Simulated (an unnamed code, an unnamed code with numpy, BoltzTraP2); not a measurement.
# CaO: Seebeck coefficient, 900 K against p-type doping, fitted and tested on a withheld row

System: CaO, 2 Ca and 2 O in the cell, space group P6_3/mmc. Cell as run: a = 3.909, b = 3.909, c = 4.683 Å, angles 90.0, 90.0, 120.0°, 4 atoms. From the study “CaO: band edges, effective masses and transport”.

Method: DFT LDA, scalar-relativistic, plane waves, PAW (unnamed code). Settings shared by all rows: cutoff 420 eV. Semilocal functionals usually give gaps that are too small, and light masses that are too light along with them.

Boltzmann transport in rigid bands with a constant relaxation time, without phonon drag. Mean of the diagonal.

Results; the value marked ? is withheld:

```csv
p-type doping (cm⁻³),"Seebeck coefficient, 900 K (μV/K)"
1.000e17,913.0
1.000e18,714.7
3.000e18,620.1
1.000e19,516.8
3.000e19,423.4
1.000e20,323.8
3.000e20,?
1.000e21,167.7
```

**Question.** What Seebeck coefficient, 900 K should the row at p-type doping = 3.000e20 cm⁻³ hold? Fit a suitable law to the other rows.

**Law.** For a non-degenerate semiconductor the Seebeck coefficient moves by (k/e) ln 10 = 198 μV/K for each decade of carriers, a straight line in log10 n. Only rows with |S| over 200 μV/K (a picked bound, near the onset of degeneracy) and past any maximum of |S| are used. In symbols, S = c0 + c1 log10 n, with Seebeck coefficient, 900 K in μV/K.

**Fit.** Least squares on 6 rows: the means are 18.659 for log10 n and 585.3 for the value; the sums about the means are Sxx = 5.80337 and Sxy = -1141.73. So c1 = Sxy/Sxx = -196.735 and c0 = 585.3 − c1 × 18.659 = 4256.18.

```
p-type doping (cm⁻³)  log10 n  computed     fit  computed − fit
            1.000e17       17     913.0  911.68            1.32
            1.000e18       18     714.7  714.95           -0.25
            3.000e18   18.477     620.1  621.11           -1.01
            1.000e19       19     516.8  518.22           -1.42
            3.000e19   19.477     423.4  424.37           -0.97
            1.000e20       20     323.8  321.48            2.32
```

The slope is -197 μV/K a decade, 99 % of the non-degenerate 198.

**Prediction.** At p-type doping = 3.000e20 cm⁻³, log10 n = 20.477, so the law predicts 227.64 μV/K. The computed value is 240.4 μV/K, 12.76 above the prediction (5.6 % of it). The row lies beyond the fitted rows, so this is an extrapolation. The miss is 9.4 times the rms residual of the fit, 1.36.

So the prediction fails: the law follows the fitted rows but not this one.

Measured cost of this study's runs, whether or not they are used above (unnamed code, LDA, CaO, 4 atoms, cutoff 420 eV), all on 2 threads of Arm Neoverse V2, shared host:

| run | k-mesh | dense mesh | runs | wall time |
| --- | --- | --- | --- | --- |
| SCF | 6×6×4 | – | 1 | 0.7 s |
| cell relaxation | 9×9×6 | – | 2 | 4.5 to 10 s each |
| SCF, dense-mesh levels and bands, from a saved state | 9×9×6 | 18×18×12 | 1 | 7.2 s |
| SCF and states at listed k-points, from a saved state | 9×9×6 | – | 1 | 5.5 s |

[Launcher and loader lines and one remark on files are left out of these logs.]

[Logs are printed without paths, hosts, clocks, repeated set-up lines and the standing remarks that a program may print on its own settings, such as how far it seeks lower states.]

[Hosts, paths, dates, database ids (printed as entryN), source tags and the programs' standing remarks are cut or masked in the printed files.]
